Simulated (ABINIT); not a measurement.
# Zero-point renormalisation of the gap of C (Diamond) by perturbation theory

Wanted: Fan–Migdal and Debye–Waller terms at the band edges of C (Diamond), and their convergence with the wavevector mesh.

Method: DFT PBE, scalar-relativistic, plane waves, PseudoDojo norm-conserving pseudopotentials, in ABINIT 10.8.3.

This is a report of a sequence of runs, with most program output left out.

## 1. Set-up

It takes space group Fd-3m (No. 227, cubic). Conventional cell: a = 3.567 Å, b = 3.567 Å, c = 3.567 Å, α = 90.00°, β = 90.00°, γ = 90.00°. Nearest to C lie 4 C at 1.54 Å.

## 2. Ground state

The ground state, with its potential written out for the Sternheimer part of the self-energy.

gs.abi

```
# ground state
tolvrs 1.0d-16
prtden 1
prtwf 1

# basis, mesh and filling
ecut 41.0
ngkpt 8 8 8
nshiftk 1
shiftk 0.0 0.0 0.0
istwfk *1
occopt 1
nband 4
nstep 100
diemac 9.0
prtebands 0
prtgsr 0

# cell and atoms
acell 4.766014085 4.766014085 4.766014085
rprim 
    -0.7071067812 0.0 0.7071067812
    0.0 0.7071067812 0.7071067812
    -0.7071067812 0.7071067812 0.0
ntypat 1
znucl 6
natom 2
typat 1 1
xred 
    0.5 0.5 0.5
    0.25 0.25 0.25
pp_dirpath "./pseudo"
pseudos "C.upf"

prtpot 1
```

On the command line:

```console
$ OMP_NUM_THREADS=1 mpirun -n 4 abinit gs.abi > gs.log
```

Wall time 10 s (4 MPI ranks of Intel Xeon at 2.80GHz (Skylake/Cascade Lake), shared host); peak memory 0.07 GiB.

Numbers from this step:

```
free energy     : -327.5597 eV
volume per atom : 5.672 Å³
pressure        : 1.950 GPa
```

At 1.9 GPa the cell is away from the equilibrium volume of this level: left free, it would expand.

## 3. Linear response on the coarse mesh

Phonons and first-order potentials on the 4×4×4 mesh, with the field response for the long-range dipole terms.

dfpt.abi

```
ndtset 9

# common to the responses
getwfk_filepath "gso_WFK"
nqpt 1
kptopt 3
rfphon 1
rfatpol 1 2
rfdir 1 1 1
tolvrs 1.0d-08
prtpot 1
prtwf 0
prepgkk 0

# d/dk
qpt1 0.0 0.0 0.0
kptopt1 2
rfphon1 0
rfelfd1 2
iscf1 -3
tolvrs1 0.0
tolwfr1 1.0d-18
prtwf1 1
prtpot1 0

# zone centre: displacements and field
qpt2 0.0 0.0 0.0
kptopt2 2
rfelfd2 3
getddk2 1

# the other wavevectors
qpt3 0.25 0.0 0.0
qpt4 0.5 0.0 0.0
qpt5 0.25 0.25 0.0
qpt6 0.5 0.25 0.0
qpt7 -0.25 0.25 0.0
qpt8 0.5 0.5 0.0
qpt9 -0.25 0.5 0.25
getwfq_filepath3 "gso_WFK"
getwfq_filepath4 "gso_WFK"
getwfq_filepath5 "gso_WFK"
getwfq_filepath6 "gso_WFK"
getwfq_filepath7 "gso_WFK"
getwfq_filepath8 "gso_WFK"
getwfq_filepath9 "gso_WFK"

# basis, mesh and filling
ecut 41.0
ngkpt 8 8 8
nshiftk 1
shiftk 0.0 0.0 0.0
istwfk *1
occopt 1
nband 4
nstep 100
diemac 9.0
prtebands 0
prtgsr 0

# cell and atoms
acell 4.766014085 4.766014085 4.766014085
rprim 
    -0.7071067812 0.0 0.7071067812
    0.0 0.7071067812 0.7071067812
    -0.7071067812 0.7071067812 0.0
ntypat 1
znucl 6
natom 2
typat 1 1
xred 
    0.5 0.5 0.5
    0.25 0.25 0.25
pp_dirpath "./pseudo"
pseudos "C.upf"
```

On the command line:

```console
$ OMP_NUM_THREADS=1 mpirun -n 4 abinit dfpt.abi > dfpt.log
```

Run time: 9.2 min. Hardware: 4 MPI ranks; peak memory 0.11 GiB.

ε∞:

```
5.82 0.00 0.00
0.00 5.82 0.00
0.00 0.00 5.82
```

The ε∞ is isotropic, 5.82.

## 4. Bands for the sum, k-mesh 4×4×4

The sum over wavevectors needs wavefunctions at k + q, with a few empty bands.

nscf4_14.abi

```
# bands on the mesh of the sum
iscf -2
getden_filepath "gso_DEN"
tolwfr 1.0d-16
nbdbuf 4
prtwf 1

# basis, mesh and filling
ecut 41.0
ngkpt 4 4 4
nshiftk 1
shiftk 0.0 0.0 0.0
istwfk *1
occopt 1
nband 18
nstep 100
diemac 9.0
prtebands 0
prtgsr 0

# cell and atoms
acell 4.766014085 4.766014085 4.766014085
rprim 
    -0.7071067812 0.0 0.7071067812
    0.0 0.7071067812 0.7071067812
    -0.7071067812 0.7071067812 0.0
ntypat 1
znucl 6
natom 2
typat 1 1
xred 
    0.5 0.5 0.5
    0.25 0.25 0.25
pp_dirpath "./pseudo"
pseudos "C.upf"
```

On the command line:

```console
$ OMP_NUM_THREADS=1 mpirun -n 4 abinit nscf4_14.abi > nscf4_14.log
```

Run time: 2.4 s. Hardware: 4 MPI ranks; peak memory 0.07 GiB.

Numbers from this step:

```yaml
gap_on_the_mesh_of_this_run: 4.489 eV
```

## 5. The electron–phonon self-energy, k-mesh 4×4×4, fine mesh 4×4×4

The Fan–Migdal and Debye–Waller terms at the band edges. High empty bands enter by the Sternheimer equation. The crystal is not polar, so the program's zone-centre correction only changes how the one point q = Γ is weighted.

eph_q4.abi

```
# electron-phonon self-energy
optdriver 7
eph_task 4
getddb_filepath "merged_DDB"
getdvdb_filepath "merged_DVDB"
getwfk_filepath "nscf4_14o_WFK"
getpot_filepath "gso_POT"
ddb_ngqpt 4 4 4
eph_ngqpt_fine 4 4 4
eph_stern 1
eph_intmeth 1
zcut 0.01 eV
tmesh 0.0 100.0 9
gw_qprange 0
symsigma 1
eph_frohl_ntheta 12
nfreqsp 241
freqspmax 2.4 eV
prtphdos 0
mixprec 1
boxcutmin 1.1
tolwfr 1.0d-14

# basis, mesh and filling
ecut 41.0
ngkpt 4 4 4
nshiftk 1
shiftk 0.0 0.0 0.0
istwfk *1
occopt 1
nband 14
nstep 100
diemac 9.0
prtebands 0
prtgsr 0

# cell and atoms
acell 4.766014085 4.766014085 4.766014085
rprim 
    -0.7071067812 0.0 0.7071067812
    0.0 0.7071067812 0.7071067812
    -0.7071067812 0.7071067812 0.0
ntypat 1
znucl 6
natom 2
typat 1 1
xred 
    0.5 0.5 0.5
    0.25 0.25 0.25
pp_dirpath "./pseudo"
pseudos "C.upf"
```

mrgddb.in

```
merged_DDB
merged
8
dfpto_DS2_DDB
dfpto_DS3_DDB
dfpto_DS4_DDB
dfpto_DS5_DDB
dfpto_DS6_DDB
dfpto_DS7_DDB
dfpto_DS8_DDB
dfpto_DS9_DDB
```

mrgdv.in

```
merged_DVDB
merged
14
dfpto_DS2_POT1
dfpto_DS3_POT1
dfpto_DS3_POT2
dfpto_DS4_POT1
dfpto_DS4_POT2
dfpto_DS5_POT1
dfpto_DS6_POT1
dfpto_DS6_POT2
dfpto_DS6_POT3
dfpto_DS7_POT1
dfpto_DS7_POT3
dfpto_DS8_POT1
dfpto_DS9_POT1
dfpto_DS9_POT2
```

On the command line:

```console
$ OMP_NUM_THREADS=1 mpirun -n 4 abinit eph_q4.abi > eph_q4.log
```

Run time: 3.2 s. Hardware: 4 MPI ranks; peak memory 0.08 GiB; 12 s of CPU time.

Bands 1 to 4 are filled; E_QP and Z are left blank where the level sits near a pole and the linearised equation fails. Self energy, by row:

```csv
T (K),k1,k2,k3,band,E_KS (eV),E_QP (eV),E_QP - E_KS (eV),Re Sigma(E_KS) (eV),Im Sigma(E_KS) (eV),Z,Fan-Migdal (eV),Debye-Waller (eV)
0,0,0,0,2,10.29,10.36,0.067,0.112,-0.001,0.601,-1.557,1.668
0,0,0,0,3,10.29,10.36,0.067,0.112,-0.001,0.601,-1.557,1.668
0,0,0,0,4,10.29,10.36,0.067,0.112,-0.001,0.601,-1.557,1.668
0,0,0,0,5,15.92,15.78,-0.136,-0.261,-0.004,0.521,-1.8,1.539
0,0,0,0,6,15.92,15.78,-0.136,-0.261,-0.004,0.521,-1.8,1.539
0,0,0,0,7,15.92,15.78,-0.136,-0.261,-0.004,0.521,-1.8,1.539
300,0,0,0,2,10.29,10.36,0.067,0.112,-0.001,0.599,-1.673,1.786
300,0,0,0,3,10.29,10.36,0.067,0.112,-0.001,0.599,-1.673,1.786
300,0,0,0,4,10.29,10.36,0.067,0.112,-0.001,0.599,-1.673,1.786
300,0,0,0,5,15.92,15.78,-0.137,-0.266,-0.004,0.518,-1.913,1.647
300,0,0,0,6,15.92,15.78,-0.137,-0.266,-0.004,0.518,-1.913,1.647
300,0,0,0,7,15.92,15.78,-0.137,-0.266,-0.004,0.518,-1.913,1.647
600,0,0,0,2,10.29,10.37,0.072,0.125,-0.001,0.577,-2.19,2.314
600,0,0,0,3,10.29,10.37,0.072,0.125,-0.001,0.577,-2.19,2.314
600,0,0,0,4,10.29,10.37,0.072,0.125,-0.001,0.577,-2.19,2.314
600,0,0,0,5,15.92,-,-,-0.315,-0.006,-,-2.45,2.135
600,0,0,0,6,15.92,-,-,-0.315,-0.006,-,-2.45,2.135
600,0,0,0,7,15.92,-,-,-0.315,-0.006,-,-2.45,2.135
0,0.25,0.25,0,3,6.162,-,-,0.19,-0.011,-,-1.125,1.316
0,0.25,0.25,0,4,6.162,-,-,0.19,-0.011,-,-1.125,1.316
0,0.25,0.25,0,5,14.78,-,-,-0.374,-0.011,-,-1.229,0.855
300,0.25,0.25,0,3,6.162,-,-,0.193,-0.012,-,-1.215,1.408
300,0.25,0.25,0,4,6.162,-,-,0.193,-0.012,-,-1.215,1.408
300,0.25,0.25,0,5,14.78,-,-,-0.379,-0.012,-,-1.294,0.915
600,0.25,0.25,0,3,6.162,-,-,0.212,-0.013,-,-1.613,1.825
600,0.25,0.25,0,4,6.162,-,-,0.212,-0.013,-,-1.613,1.825
600,0.25,0.25,0,5,14.78,-,-,-0.421,-0.013,-,-1.606,1.186
```

Non-adiabatic Allen-Heine-Cardona theory, fixed cell. The shift of the fundamental gap, on the mass shell by temperature:

```csv
temperature (K),"shift of the fundamental gap, on the mass shell (meV)"
0,-486
100,-486
200,-487
300,-491
400,-503
500,-521
600,-546
700,-575
800,-608
```

## 6. The electron–phonon self-energy, k-mesh 8×8×8, fine mesh 8×8×8

A denser mesh for the sum, with the potentials interpolated from the coarse one.

eph_q8.abi, as its differences from eph_q4.abi of step 5:

```diff
@@ -5,6 +5,6 @@
 getdvdb_filepath "merged_DVDB"
-getwfk_filepath "nscf4_14o_WFK"
+getwfk_filepath "nscf8_14o_WFK"
 getpot_filepath "gso_POT"
 ddb_ngqpt 4 4 4
-eph_ngqpt_fine 4 4 4
+eph_ngqpt_fine 8 8 8
 eph_stern 1
@@ -25,3 +25,3 @@
 ecut 41.0
-ngkpt 4 4 4
+ngkpt 8 8 8
 nshiftk 1
```

On the command line:

```console
$ OMP_NUM_THREADS=1 mpirun -n 4 abinit eph_q8.abi > eph_q8.log
```

Elapsed: 10 s, on 4 MPI ranks; peak memory 0.09 GiB; 39 s of CPU time.

Bands 1 to 4 are filled; E_QP and Z are left blank where the level sits near a pole and the linearised equation fails. Self energy, by row:

```csv
T (K),k1,k2,k3,band,E_KS (eV),E_QP (eV),E_QP - E_KS (eV),Re Sigma(E_KS) (eV),Im Sigma(E_KS) (eV),Z,Fan-Migdal (eV),Debye-Waller (eV)
0,0,0,0,2,10.29,10.4,0.107,0.123,-0.001,0.871,-1.591,1.714
0,0,0,0,3,10.29,10.4,0.107,0.123,-0.001,0.871,-1.591,1.714
0,0,0,0,4,10.29,10.4,0.107,0.123,-0.001,0.871,-1.591,1.714
0,0,0,0,5,15.92,15.79,-0.124,-0.22,-0.007,0.563,-1.801,1.581
0,0,0,0,6,15.92,15.79,-0.124,-0.22,-0.007,0.563,-1.801,1.581
0,0,0,0,7,15.92,15.79,-0.124,-0.22,-0.007,0.563,-1.801,1.581
300,0,0,0,2,10.29,10.4,0.108,0.125,-0.001,0.869,-1.752,1.877
300,0,0,0,3,10.29,10.4,0.108,0.125,-0.001,0.869,-1.752,1.877
300,0,0,0,4,10.29,10.4,0.108,0.125,-0.001,0.869,-1.752,1.877
300,0,0,0,5,15.92,15.79,-0.123,-0.225,-0.009,0.548,-1.956,1.731
300,0,0,0,6,15.92,15.79,-0.123,-0.225,-0.009,0.548,-1.956,1.731
300,0,0,0,7,15.92,15.79,-0.123,-0.225,-0.009,0.548,-1.956,1.731
600,0,0,0,2,10.29,10.41,0.12,0.14,-0.001,0.853,-2.345,2.485
600,0,0,0,3,10.29,10.41,0.12,0.14,-0.001,0.853,-2.345,2.485
600,0,0,0,4,10.29,10.41,0.12,0.14,-0.001,0.853,-2.345,2.485
600,0,0,0,5,15.92,-,-,-0.25,-0.025,-,-2.541,2.292
600,0,0,0,6,15.92,-,-,-0.25,-0.025,-,-2.541,2.292
600,0,0,0,7,15.92,-,-,-0.25,-0.025,-,-2.541,2.292
0,0.375,0.375,0,3,4.538,4.507,-0.031,-0.061,-0.009,0.515,-1.325,1.264
0,0.375,0.375,0,4,4.538,4.507,-0.031,-0.061,-0.009,0.515,-1.325,1.264
0,0.375,0.375,0,5,14.48,14.31,-0.177,-0.207,-0.002,0.854,-0.732,0.525
300,0.375,0.375,0,3,4.538,4.509,-0.029,-0.057,-0.01,0.505,-1.442,1.384
300,0.375,0.375,0,4,4.538,4.509,-0.029,-0.057,-0.01,0.505,-1.442,1.384
300,0.375,0.375,0,5,14.48,14.3,-0.18,-0.212,-0.002,0.851,-0.787,0.575
600,0.375,0.375,0,3,4.538,-,-,-0.046,-0.013,-,-1.878,1.833
600,0.375,0.375,0,4,4.538,-,-,-0.046,-0.013,-,-1.878,1.833
600,0.375,0.375,0,5,14.48,14.28,-0.204,-0.247,-0.002,0.827,-1.009,0.762
```

Non-adiabatic Allen-Heine-Cardona theory, fixed cell. Table of shift of the fundamental gap, on the mass shell by temperature:

```csv
temperature (K),"shift of the fundamental gap, on the mass shell (meV)"
0,-330
100,-330
200,-332
300,-337
400,-348
500,-365
600,-387
700,-414
800,-444
```

On the mass shell the zero-point shift moves by +156 meV from the mesh before. The band edge has moved to another point of the mesh, so part of the change comes from another state.

## 7. Self-energy, k-mesh 16×16×16, fine mesh 16×16×16

eph_q16.abi, as its differences from eph_q8.abi of step 6:

```diff
@@ -5,6 +5,6 @@
 getdvdb_filepath "merged_DVDB"
-getwfk_filepath "nscf8_14o_WFK"
+getwfk_filepath "nscf16_14o_WFK"
 getpot_filepath "gso_POT"
 ddb_ngqpt 4 4 4
-eph_ngqpt_fine 8 8 8
+eph_ngqpt_fine 16 16 16
 eph_stern 1
@@ -25,3 +25,3 @@
 ecut 41.0
-ngkpt 8 8 8
+ngkpt 16 16 16
 nshiftk 1
```

On the command line:

```console
$ OMP_NUM_THREADS=1 mpirun -n 4 abinit eph_q16.abi > eph_q16.log
```

Run time: 46 s. Hardware: 4 MPI ranks; peak memory 0.1 GiB.

Bands 1 to 4 are filled; E_QP and Z are left blank where the level sits near a pole and the linearised equation fails. Self energy, by row:

```csv
T (K),k1,k2,k3,band,E_KS (eV),E_QP (eV),E_QP - E_KS (eV),Re Sigma(E_KS) (eV),Im Sigma(E_KS) (eV),Z,Fan-Migdal (eV),Debye-Waller (eV)
0,0,0,0,2,10.29,10.41,0.117,0.129,-0.001,0.909,-1.598,1.727
0,0,0,0,3,10.29,10.41,0.117,0.129,-0.001,0.909,-1.598,1.727
0,0,0,0,4,10.29,10.41,0.117,0.129,-0.001,0.909,-1.598,1.727
0,0,0,0,5,15.92,-,-,-0.379,-0.255,-,-1.971,1.593
0,0,0,0,6,15.92,-,-,-0.379,-0.255,-,-1.971,1.593
0,0,0,0,7,15.92,-,-,-0.379,-0.255,-,-1.971,1.593
300,0,0,0,2,10.29,10.41,0.118,0.131,-0.001,0.901,-1.793,1.924
300,0,0,0,3,10.29,10.41,0.118,0.131,-0.001,0.901,-1.793,1.924
300,0,0,0,4,10.29,10.41,0.118,0.131,-0.001,0.901,-1.793,1.924
300,0,0,0,5,15.92,-,-,-0.388,-0.262,-,-2.162,1.775
300,0,0,0,6,15.92,-,-,-0.388,-0.262,-,-2.162,1.775
300,0,0,0,7,15.92,-,-,-0.388,-0.262,-,-2.162,1.775
600,0,0,0,2,10.29,10.42,0.123,0.151,-0.003,0.813,-2.427,2.577
600,0,0,0,3,10.29,10.42,0.123,0.151,-0.003,0.813,-2.427,2.577
600,0,0,0,4,10.29,10.42,0.123,0.151,-0.003,0.813,-2.427,2.577
600,0,0,0,5,15.92,-,-,-0.439,-0.312,-,-2.816,2.377
600,0,0,0,6,15.92,-,-,-0.439,-0.312,-,-2.816,2.377
600,0,0,0,7,15.92,-,-,-0.439,-0.312,-,-2.816,2.377
0,0.375,0.375,0,3,4.538,-,-,-0.069,-0.055,-,-1.342,1.273
0,0.375,0.375,0,4,4.538,-,-,-0.069,-0.055,-,-1.342,1.273
0,0.375,0.375,0,5,14.48,14.3,-0.18,-0.2,-0.001,0.903,-0.729,0.529
300,0.375,0.375,0,3,4.538,-,-,-0.066,-0.057,-,-1.485,1.419
300,0.375,0.375,0,4,4.538,-,-,-0.066,-0.057,-,-1.485,1.419
300,0.375,0.375,0,5,14.48,14.3,-0.184,-0.205,-0.001,0.895,-0.795,0.59
600,0.375,0.375,0,3,4.538,-,-,-0.061,-0.07,-,-1.962,1.901
600,0.375,0.375,0,4,4.538,-,-,-0.061,-0.07,-,-1.962,1.901
600,0.375,0.375,0,5,14.48,14.28,-0.208,-0.242,-0.002,0.857,-1.032,0.79
```

Non-adiabatic Allen-Heine-Cardona theory, fixed cell. Shift of the fundamental gap, on the mass shell against temperature:

```csv
temperature (K),"shift of the fundamental gap, on the mass shell (meV)"
0,-329
100,-329
200,-331
300,-336
400,-349
500,-367
600,-393
700,-423
800,-457
```

On the mass shell the zero-point shift moves by +1 meV from the mesh before.

## 8. The electron–phonon self-energy, k-mesh 24×24×24, fine mesh 24×24×24

eph_q24.abi, as its differences from eph_q16.abi of step 7:

```diff
@@ -5,6 +5,6 @@
 getdvdb_filepath "merged_DVDB"
-getwfk_filepath "nscf16_14o_WFK"
+getwfk_filepath "nscf24_14o_WFK"
 getpot_filepath "gso_POT"
 ddb_ngqpt 4 4 4
-eph_ngqpt_fine 16 16 16
+eph_ngqpt_fine 24 24 24
 eph_stern 1
@@ -25,3 +25,3 @@
 ecut 41.0
-ngkpt 16 16 16
+ngkpt 24 24 24
 nshiftk 1
```

On the command line:

```console
$ OMP_NUM_THREADS=1 mpirun -n 4 abinit eph_q24.abi > eph_q24.log
```

Run time: 2.5 min. Hardware: 4 MPI ranks; peak memory 0.13 GiB.

Bands 1 to 4 are filled; E_QP and Z are left blank where the level sits near a pole and the linearised equation fails. Self energy, by row:

```csv
T (K),k1,k2,k3,band,E_KS (eV),E_QP (eV),E_QP - E_KS (eV),Re Sigma(E_KS) (eV),Im Sigma(E_KS) (eV),Z,Fan-Migdal (eV),Debye-Waller (eV)
0,0,0,0,2,10.29,10.41,0.118,0.13,-0.001,0.91,-1.599,1.729
0,0,0,0,3,10.29,10.41,0.118,0.13,-0.001,0.91,-1.599,1.729
0,0,0,0,4,10.29,10.41,0.118,0.13,-0.001,0.91,-1.599,1.729
0,0,0,0,5,15.92,-,-,-0.31,-0.238,-,-1.905,1.595
0,0,0,0,6,15.92,-,-,-0.31,-0.238,-,-1.905,1.595
0,0,0,0,7,15.92,-,-,-0.31,-0.238,-,-1.905,1.595
300,0,0,0,2,10.29,10.41,0.12,0.132,-0.001,0.906,-1.808,1.94
300,0,0,0,3,10.29,10.41,0.12,0.132,-0.001,0.906,-1.808,1.94
300,0,0,0,4,10.29,10.41,0.12,0.132,-0.001,0.906,-1.808,1.94
300,0,0,0,5,15.92,-,-,-0.317,-0.245,-,-2.106,1.789
300,0,0,0,6,15.92,-,-,-0.317,-0.245,-,-2.106,1.789
300,0,0,0,7,15.92,-,-,-0.317,-0.245,-,-2.106,1.789
600,0,0,0,2,10.29,10.43,0.137,0.149,-0.002,0.922,-2.46,2.608
600,0,0,0,3,10.29,10.43,0.137,0.149,-0.002,0.922,-2.46,2.608
600,0,0,0,4,10.29,10.43,0.137,0.149,-0.002,0.922,-2.46,2.608
600,0,0,0,5,15.92,-,-,-0.357,-0.284,-,-2.763,2.406
600,0,0,0,6,15.92,-,-,-0.357,-0.284,-,-2.763,2.406
600,0,0,0,7,15.92,-,-,-0.357,-0.284,-,-2.763,2.406
0,0.375,0.375,0,3,4.538,4.539,0.001,0.001,-0.116,0.854,-1.274,1.275
0,0.375,0.375,0,4,4.538,4.539,0.001,0.001,-0.116,0.854,-1.274,1.275
0,0.375,0.375,0,5,14.48,14.3,-0.181,-0.199,-0.001,0.906,-0.729,0.53
300,0.375,0.375,0,3,4.538,4.541,0.003,0.003,-0.12,0.845,-1.427,1.431
300,0.375,0.375,0,4,4.538,4.541,0.003,0.003,-0.12,0.845,-1.427,1.431
300,0.375,0.375,0,5,14.48,14.29,-0.187,-0.205,-0.001,0.912,-0.8,0.595
600,0.375,0.375,0,3,4.538,4.548,0.009,0.011,-0.143,0.817,-1.912,1.924
600,0.375,0.375,0,4,4.538,4.548,0.009,0.011,-0.143,0.817,-1.912,1.924
600,0.375,0.375,0,5,14.48,14.27,-0.214,-0.242,-0.003,0.883,-1.042,0.8
```

Non-adiabatic Allen-Heine-Cardona theory, fixed cell. Table of shift of the fundamental gap, on the mass shell by temperature:

```csv
temperature (K),"shift of the fundamental gap, on the mass shell (meV)"
0,-329
100,-330
200,-332
300,-337
400,-349
500,-367
600,-391
700,-419
800,-450
```

On the mass shell the zero-point shift moves by +0 meV from the mesh before.

## 9. Bands for the sum, k-mesh 32×32×32

The geometry of step 4 again, with the k-mesh changed.

nscf32_14.abi, as its differences from nscf4_14.abi of step 4:

```diff
@@ -9,3 +9,3 @@
 ecut 41.0
-ngkpt 4 4 4
+ngkpt 32 32 32
 nshiftk 1
```

The mesh is denser.

On the command line:

```console
$ OMP_NUM_THREADS=1 mpirun -n 4 abinit nscf32_14.abi > nscf32_14.log
```

It took 2.5 min on 4 MPI ranks; peak memory 0.13 GiB; 9.1 min of CPU time.

Numbers from this step:

| Property | Result |
| --- | --- |
| gap on the mesh of this run | 4.189 eV |

Against step 4 (now k-mesh 32×32×32), the gap on the mesh of this run goes from 4.49 eV to 4.19 eV.

(Continued in part 2 of 2.)

[Launcher and loader lines and one remark on files are left out of these logs.]

[Logs are printed without paths, hosts, clocks, repeated set-up lines and the standing remarks that a program may print on its own settings, such as how far it seeks lower states.]

[Hosts, paths, dates, database ids (printed as entryN), source tags and the programs' standing remarks are cut or masked in the printed files.]
